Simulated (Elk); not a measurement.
# Optical response of TaC

Aim: the dielectric function of TaC, and the optical constants that follow from it. The cell comes from an older database entry, whose edges can differ from later determinations, mostly by under a per cent.

Main program and level: Elk 11.2.3 (patched build); DFT, PBE, all-electron APW+lo, Dirac cores, scalar-relativistic bands, independent-particle optical response without local fields.

The database entry behind the starting cell differs from later determinations by our own check (0.1 to 0.3 % short, probably kX units), so it need not match the best structure at ambient conditions.

## Step 1: The starting structure

It takes space group Fm-3m (No. 225, cubic). The conventional cell has a = 4.446 Å, b = 4.446 Å, c = 4.446 Å, α = 90.00°, β = 90.00°, γ = 90.00°. Nearest to Ta lie 6 C at 2.22 Å. Nearest to C lie 6 Ta at 2.22 Å. Farther neighbours are not listed.

## Step 2: Ground state

First the ground state: is it a metal or has it a gap?

This step: DFT, PBE, all-electron APW+lo, Dirac cores, scalar-relativistic bands, ground state (Elk 11.2.3 (patched build)).

elk.in

```
tasks
  0
  120

xctype
  20

nempty
  8

lorbcnd
  .true.

rgkmax
  7.0

swidth
  0.0018375

maxscl
  100

epsengy
  1e-05

sppath
  './'

avec
  0.000000000000 4.200861175043 4.200861175043
  4.200861175043 0.000000000000 4.200861175043
  4.200861175043 4.200861175043 0.000000000000

atoms
  2
  'Ta.in'
  1
  0.000000000000 0.000000000000 0.000000000000   0.000 0.000 0.000
  'C.in'
  1
  0.500000000000 0.500000000000 0.500000000000   0.000 0.000 0.000

ngridk
  10 10 10

vkloff
  0.5000 0.5000 0.5000
```

Launch:

```console
$ OMP_NUM_THREADS=2 elk
```

Numbers of over 12 decimals in the logs are rounded to 6 here.

Output:

```text
┌─────────────────────────┐
│ Elk code version 11.2.3 │
└─────────────────────────┘

All units are atomic (Hartree, Bohr, etc.)

┌─────────────────────────────────────────────────┐
│ Ground-state run starting from atomic densities │
└─────────────────────────────────────────────────┘

Lattice vectors :
   0.000000000       4.200861175       4.200861175
   4.200861175       0.000000000       4.200861175
   4.200861175       4.200861175       0.000000000

Reciprocal lattice vectors :
 -0.7478449115      0.7478449115      0.7478449115
  0.7478449115     -0.7478449115      0.7478449115
  0.7478449115      0.7478449115     -0.7478449115

Unit cell volume      :    148.2671655
Brillouin zone volume :    1.672994912

Muffin-tin inner radius fraction :   0.1000000000E-01

Nuclei treated as point charges

Species : 1 (Ta)
 parameters loaded from : Ta.in
 name : tantalum
 nuclear charge    :   -73.00000000
 electronic charge :    73.00000000
 atomic mass :    329847.8435
 muffin-tin radius :    2.526611150
 number of radial points in muffin-tin :   1393
 inner part over the whole radius :   0.9981235117E-02
 number on inner part of muffin-tin    :    997
 approximate nuclear radius :   0.1005189763E-03
 number of mesh points to nuclear radius :    522
 atomic positions (lattice), magnetic fields (Cartesian) :
  1 :   0.00000000  0.00000000  0.00000000    0.00000000  0.00000000  0.00000000

Species : 2 (C)
 parameters loaded from : C.in
 name : carbon
 nuclear charge    :   -6.000000000
 electronic charge :    6.000000000
 atomic mass :    21894.16674
 muffin-tin radius :    1.624250025
 number of radial points in muffin-tin :    593
 inner part over the whole radius :   0.9993962272E-02
 number on inner part of muffin-tin    :    405
 approximate nuclear radius :   0.4747601631E-04
 number of mesh points to nuclear radius :    167
 atomic positions (lattice), magnetic fields (Cartesian) :
  1 :   0.50000000  0.50000000  0.50000000    0.00000000  0.00000000  0.00000000

Total number of atoms per unit cell :    2
Total muffin-tin volume :    85.51149724
 ratio of muffin-tin to unit cell volume :   0.5767392732

Spin treatment :
 spin-unpolarised

Number of Bravais lattice symmetries :   48
Number of crystal symmetries         :   48
Crystal has inversion symmetry
Real symmetric eigensolver will be used

k-point grid :     10    10    10
k-point offset :   0.5000000000      0.5000000000      0.5000000000
k-point set is reduced with full crystal symmetry group
Total number of k-points :      110

Muffin-tin radius times maximum |G+k| :    7.000000000
 using average radius
Maximum |G+k| for APW functions       :    3.372794080
Maximum (1/2)|G+k|²                   :    5.687869955
Maximum |G| for potential and density :    12.00000000
Constant for pseudocharge density :    8
 order of it for each species :   15  15
 order of it for pair densities of each species (exact exchange by exxq0 0: 15) :   14   4
Radial integration step length :    1

G-vector grid sizes :     24    24    24
Number of G-vectors :     4285

Maximum angular momentum used for
 APW functions            :    8
 outer part of muffin-tin :    6
 inner part of muffin-tin :    2

Total nuclear charge    :   -79.00000000
Total core charge       :    48.00000000
Total valence charge    :    31.00000000
Total excess charge     :    0.000000000
Total electronic charge :    79.00000000

Effective Wigner radius, rₛ :   0.7652025843

Number of empty states         :     16
Total number of valence states :     32
Total number of core states    :     48

Conduction state local-orbitals added automatically
Third-order local-orbitals added for an l without core states : F
Total number of local-orbitals :    130

Exchange-correlation functional :     20     0     0
 Perdew-Burke-Ernzerhof, Phys. Rev. Lett. 77, 3865 (1996)
 gradient requirement :    1
 generalised gradient approximation (GGA)

Smearing type :    3
 Fermi-Dirac
Smearing width :   0.1837500000E-02
Effective electronic temperature (K) :    580.2366081

Mixing type :    3
 Broyden mixing, J. Phys. A: Math. Gen. 17, L317 (1984)

Kohn-Sham potential initialised from atomic data

┌──────────────────────────────┐
│ Self-consistent loop started │
└──────────────────────────────┘

┌─────────────────┐
│ Loop number : 1 │
└─────────────────┘

Energies :
 Fermi                       :     0.367032
 sum of occupied eigenvalues :     -9575.7582741032
 electron kinetic            :      17573.673858855
 core electron kinetic       :      16985.310502837
 Coulomb                     :     -32915.458988978
 Coulomb potential           :     -26739.254242092
 nuclear-nuclear             :     -1520.6638333590
 electron-nuclear            :     -36081.256295805
 Hartree                     :      4686.4611401860
 Madelung                    :     -19545.831867933
 xc potential                :     -410.17789086626
 exchange                    :     -318.23974582442
 correlation                 :     -4.635072
 electron entropic           :    -0.15935368419366E-03
 total energy                :     -15664.660106926

Density of states at Fermi energy :    13.97105535
 (states/Hartree/unit cell)

Estimated indirect band gap :   0.1548632328E-02
 from k-point 10 to k-point 64
Estimated direct band gap   :   0.1744084683E-01
 at k-point 2

Charges :
 core                        :    48.00000000
 valence                     :    31.00000000
 interstitial                :    2.987991434
 muffin-tins (core leakage)
  species : 1 (Ta)
   atom 1                    :    70.44239162     (  0.1292283706E-05)
  species : 2 (C)
   atom 1                    :    5.569616942     (  0.1664801568E-04)
 total in muffin-tins        :    76.01200857
 total calculated charge     :    78.99965133
 total charge                :    79.00000000
 error                       :   0.3486698435E-03

┌─────────────────┐
│ Loop number : 2 │
└─────────────────┘

Energies :
 Fermi                       :     0.368368
 sum of occupied eigenvalues :     -9575.8594821995
 electron kinetic            :      17573.668056625
 core electron kinetic       :      16985.149717786
 Coulomb                     :     -32915.700936188
 Coulomb potential           :     -26738.938203021
 nuclear-nuclear             :     -1520.6638333590
 electron-nuclear            :     -36082.058825906
 Hartree                     :      4687.0217230765
 Madelung                    :     -19546.231834678
 xc potential                :     -410.58933580350
 exchange                    :     -318.24648780903
 correlation                 :     -4.635640
 electron entropic           :    -0.16156288075665E-03
 total energy                :     -15664.915168541

Density of states at Fermi energy :    14.16534129
 (states/Hartree/unit cell)

Estimated indirect band gap :   0.1906934608E-02
 from k-point 10 to k-point 64
Estimated direct band gap   :   0.1697757009E-01
 at k-point 2

Charges :
 core                        :    48.00000000
 valence                     :    31.00000000
 interstitial                :    2.990918341
 muffin-tins (core leakage)
  species : 1 (Ta)
   atom 1                    :    70.45833230     (  0.1288344734E-05)
  species : 2 (C)
   atom 1                    :    5.550749358     (  0.1667719141E-04)
 total in muffin-tins        :    76.00908166
 total calculated charge     :    78.99966064
 total charge                :    79.00000000
 error                       :   0.3393605224E-03

RMS change in Kohn-Sham potential (target) :    2.094887833     (  0.1000000000E-05)
Absolute change in total energy (target)   :   0.2550616152     (  0.1000000000E-04)

[... 14 loops left out ...]

┌──────────────────┐
│ Loop number : 17 │
└──────────────────┘

Energies :
 Fermi                       :     0.537151
 sum of occupied eigenvalues :     -9568.9501663346
 electron kinetic            :      17580.114914115
 core electron kinetic       :      16985.173224701
 Coulomb                     :     -32921.290774820
 Coulomb potential           :     -26726.497726317
 nuclear-nuclear             :     -1520.6638333590
 electron-nuclear            :     -36105.973654417
 Hartree                     :      4705.3467129557
 Madelung                    :     -19558.041911662
 xc potential                :     -422.56735413195
 exchange                    :     -318.42989758894
 correlation                 :     -4.654908
 electron entropic           :    -0.31907354451510E-03
 total energy                :     -15664.260985453

Density of states at Fermi energy :    30.60678865
 (states/Hartree/unit cell)

Estimated indirect band gap :   0.7281893622E-03
 from k-point 95 to k-point 71
Estimated direct band gap   :   0.1545189153E-01
 at k-point 10

Charges :
 core                        :    48.00000000
 valence                     :    31.00000000
 interstitial                :    3.017175533
 muffin-tins (core leakage)
  species : 1 (Ta)
   atom 1                    :    71.12097252     (  0.1180554627E-05)
  species : 2 (C)
   atom 1                    :    4.861851949     (  0.1717648045E-04)
 total in muffin-tins        :    75.98282447
 total calculated charge     :    78.99995139
 total charge                :    79.00000000
 error                       :   0.4860656421E-04

RMS change in Kohn-Sham potential (target) :   0.1712132512E-06 (  0.1000000000E-05)
Absolute change in total energy (target)   :   0.7099950381E-05 (  0.1000000000E-04)

Convergence targets achieved

┌──────────────────┐
│ Loop number : 18 │
└──────────────────┘

Energies :
 Fermi                       :     0.537151
 sum of occupied eigenvalues :     -9568.9501657023
 electron kinetic            :      17580.114912559
 core electron kinetic       :      16985.173223485
 Coulomb                     :     -32921.290772008
 Coulomb potential           :     -26726.497725109
 nuclear-nuclear             :     -1520.6638333590
 electron-nuclear            :     -36105.973650026
 Hartree                     :      4705.3467113777
 Madelung                    :     -19558.041909453
 xc potential                :     -422.56735315185
 exchange                    :     -318.42989754461
 correlation                 :     -4.654908
 electron entropic           :    -0.31907354173670E-03
 total energy                :     -15664.260984151

Density of states at Fermi energy :    30.60678847
 (states/Hartree/unit cell)

Estimated indirect band gap :   0.7281896689E-03
 from k-point 95 to k-point 71
Estimated direct band gap   :   0.1545188999E-01
 at k-point 10

Charges :
 core                        :    48.00000000
 valence                     :    31.00000000
 interstitial                :    3.017175531
 muffin-tins (core leakage)
  species : 1 (Ta)
   atom 1                    :    71.12097248     (  0.1180557021E-05)
  species : 2 (C)
   atom 1                    :    4.861851987     (  0.1717648148E-04)
 total in muffin-tins        :    75.98282447
 total calculated charge     :    78.99995139
 total charge                :    79.00000000
 error                       :   0.4860658453E-04

┌──────────────────────────────┐
│ Self-consistent loop stopped │
└──────────────────────────────┘

Wrote STATE.OUT
```

It took 25 s on 2 threads of Intel Xeon Platinum 8488C (Sapphire Rapids), shared host; peak memory 0.08 GiB; 46 s of CPU time.

Numbers from this step:

```
total energy           : -15664 Ha
Fermi energy           : 14.62 eV
DOS at the Fermi level : 1.125 states/eV/cell
```

There are states at the Fermi level within the smearing, so the occupations stay smeared and the carriers get a Drude term.

## Step 3: Independent particles

With the density converged, the vertical transitions are summed over the zone.

This step: DFT, PBE, all-electron APW+lo, Dirac cores, scalar-relativistic bands, independent-particle optical response without local fields (Elk 11.2.3 (patched build)).

Edit elk.in of step 2 so:

```diff
@@ -1,4 +1,9 @@
 tasks
-  0
-  120
+  121
+
+optcomp
+  1 1
+
+intraband
+  .true.
 
@@ -17,9 +22,7 @@
 swidth
-  0.0018375
+  0.0073499
 
-maxscl
-  100
-
-epsengy
-  1e-05
+wplot
+  400 100 0
+  0.0 0.55124
```

Launch:

```console
$ OMP_NUM_THREADS=2 elk
```

Output:

```text
┌─────────────────────────────────┐
│ Elk code version 11.2.3 started │
└─────────────────────────────────┘

Info(readinput): the functional depends on the density's gradient
 muffin-tin radial points multiplied by    2.00000
 (not where nrmtscf is given)

┌────────────────────┐
│ Current task : 121 │
└────────────────────┘
Info(checkmt): changed muffin-tin radius of species 1 (Ta) from   2.8000 to   2.5266
Info(checkmt): changed muffin-tin radius of species 2 (C) from   1.8000 to   1.6243

Info(dielectric):
 dielectric tensor written to EPSILON_ij.OUT
 optical conductivity written to SIGMA_ij.OUT
 plasma frequency written to PLASMA_ij.OUT
 for components
  i = 1, j = 1

┌──────────────────┐
│ Elk code stopped │
└──────────────────┘
```

The job ended after 2.4 s (2 threads; peak memory 0.03 GiB; 4.8 s of CPU time).

This step gave:

- Drude plasma energy, first axis: 8.803 eV

Sum at mesh points, not converged in k. Table of Im ε, E ∥ x by photon energy; read off at these points:

photon energy (eV), Im ε, E ∥ x and a bar:
```
     0.50        124 ##############################
     1.00         22 #####
     1.50         14 ###
     2.00         10 ##
     2.50          6 #
     3.00          7 #
     3.50          8 #
     4.00         10 ##
     4.50         14 ###
     4.80         17 ####
     5.00         15 ###
     5.50         11 ##
     6.00         11 ##
     6.50          9 ##
     7.00         10 ##
     7.50          8 #
     8.00          7 #
     8.50          7 #
     8.85          9 ##
     9.00          8 #
     9.50          5 #
    10.00          5 #
    10.12          6 #
    10.50          5 #
    11.00          4 
    11.50          5 #
    11.78          6 #
    12.00          5 #
    12.50          4 
    13.00          4 
    13.50          3 
    14.00          2 
    14.50          2
```

Values under 1 per cm are given as 1; sum at mesh points, not converged in k. Absorption coefficient, E ∥ x against photon energy:

photon energy (eV), log10 absorption coefficient, E ∥ x (1/cm) and a bar from the least value:
```
    0.487        5.9 ##########
    1.012        5.9 ##########
    1.500        5.9 ########
    1.988        5.8 ######
    2.513        5.8 ###
    3.000        5.7 
    3.487        5.7 ##
    4.013        5.8 #####
    4.500        6.0 ############
    4.987        6.1 ####################
    5.513        6.1 ##################
    6.000        6.2 #####################
    6.487        6.1 ###################
    7.013        6.2 ######################
    7.500        6.2 #######################
    7.987        6.2 ######################
    8.512        6.2 #######################
    9.000        6.3 ############################
    9.488        6.3 #########################
   10.012        6.3 #########################
   10.500        6.3 ##########################
   10.988        6.3 #########################
   11.512        6.3 #########################
   12.000        6.4 ##############################
   12.488        6.4 #############################
   13.012        6.4 ##############################
   13.500        6.4 ##############################
   13.988        6.4 #############################
   14.512        6.3 ############################
```

The reflectivity at normal incidence, E ∥ x has structure finer than the step of the table below, so its rows give means over 0.5 eV, whole bins alone (the curve runs from 0.3 to 15.0 eV). Peaks (eV: height): 4.99: 49.7, 6.04: 45.2, 7.31: 45.1, 9.26: 49.5, 10.31: 42.5, 13.99: 51.9.

Sum at mesh points, not converged in k. The reflectivity at normal incidence, E ∥ x by photon energy; means over each step:

photon energy (eV), reflectivity at normal incidence, E ∥ x (%) and a bar from the least value:
```
      1.0       91.6 ##############################
      1.5       81.0 #########################
      2.0       66.2 #################
      2.5       46.3 ########
      3.0       31.1 
      3.5       31.2 
      4.0       35.4 ##
      4.5       42.8 ######
      5.0       48.4 #########
      5.5       42.7 ######
      6.0       44.4 #######
      6.5       40.6 #####
      7.0       42.8 ######
      7.5       43.9 ######
      8.0       39.6 ####
      8.5       37.8 ###
      9.0       46.8 ########
      9.5       44.2 #######
     10.0       38.5 ####
     10.5       41.5 #####
     11.0       36.8 ###
     11.5       34.0 #
     12.0       43.9 ######
     12.5       44.9 #######
     13.0       47.2 ########
     13.5       49.5 #########
     14.0       50.9 ##########
     14.5       46.9 ########
```

Sum at mesh points, not converged in k. The loss function −Im 1/ε at q → 0, E ∥ x by energy loss; read off at these points:

```csv
energy loss (eV),"loss function −Im 1/ε at q → 0, E ∥ x"
0.50,0.00165
1.00,0.00499
1.50,0.0203
2.00,0.0552
2.50,0.126
2.66,0.165
3.00,0.123
3.50,0.0956
4.00,0.0625
4.50,0.0538
5.00,0.0668
5.50,0.0907
6.00,0.0910
6.50,0.113
7.00,0.104
7.50,0.120
8.00,0.144
8.29,0.148
8.50,0.140
9.00,0.111
9.50,0.169
9.68,0.197
10.00,0.175
10.50,0.181
11.00,0.228
11.14,0.242
11.50,0.201
12.00,0.160
12.50,0.187
13.00,0.183
13.50,0.199
14.00,0.218
14.50,0.273
```

At chosen wavelengths:

```csv
wavelength (nm),n,k,R (%),1/α
1550,1.93,10.345,93.3,12 nm
1064,1.25,6.548,89.6,13 nm
800,1.40,4.759,80.3,13 nm
532,1.50,2.696,55.6,16 nm
450,1.91,1.680,32.3,21 nm
365,2.55,1.503,31.3,19 nm
193,2.07,2.094,40.0,7.3 nm
```

In reflection the computed colour is yellow: x = 0.362, y = 0.385, luminous reflectivity 58 %.

## Step 4: What came out

* Drude plasma energy, first axis: 8.80 eV

**Reading.** At this level (PBE, independent particles) TaC is a metal with a Drude plasma energy of 8.8 eV. The mesh is too coarse to trust the carriers' weight, the reflectivity or the colour to better than tens of per cent. Along x the bare Drude plasma energy is 8.8 eV; Re ε first rises through zero at 2.68 eV, far lower, because interband transitions screen the carriers. Im ε is 6.1 there, so the loss peak at that energy is weak. In reflection the computed colour is yellow: x = 0.362, y = 0.385, luminous reflectivity 58 %. The carriers' damping of 0.2 eV is typed, not computed; at 0.8 eV the carriers give 71 % of Im ε along the first axis; the rest comes from the sum over bands, which at low energy also holds close bands and the noise of the mesh. Spin-orbit coupling is left out although heavy atoms are present. The sum runs over mesh points 0.24 Å⁻¹ apart with no interpolation, so peaks are partly noise of the mesh, and the Drude plasma energy, a sum over the Fermi surface, isn't converged. Besides steps told in other documents, this task had 2 runs with a known fault of program or setting; those not told in a step above aren't shown.

[Machine, clock and banner lines and Python warnings are left out of the logs.]

[Logs are printed without paths, hosts, clocks, repeated set-up lines and the standing remarks that a program may print on its own settings, such as how far it seeks lower states.]

[Hosts, paths, dates, database ids (printed as entryN), source tags and the programs' standing remarks are cut or masked in the printed files.]
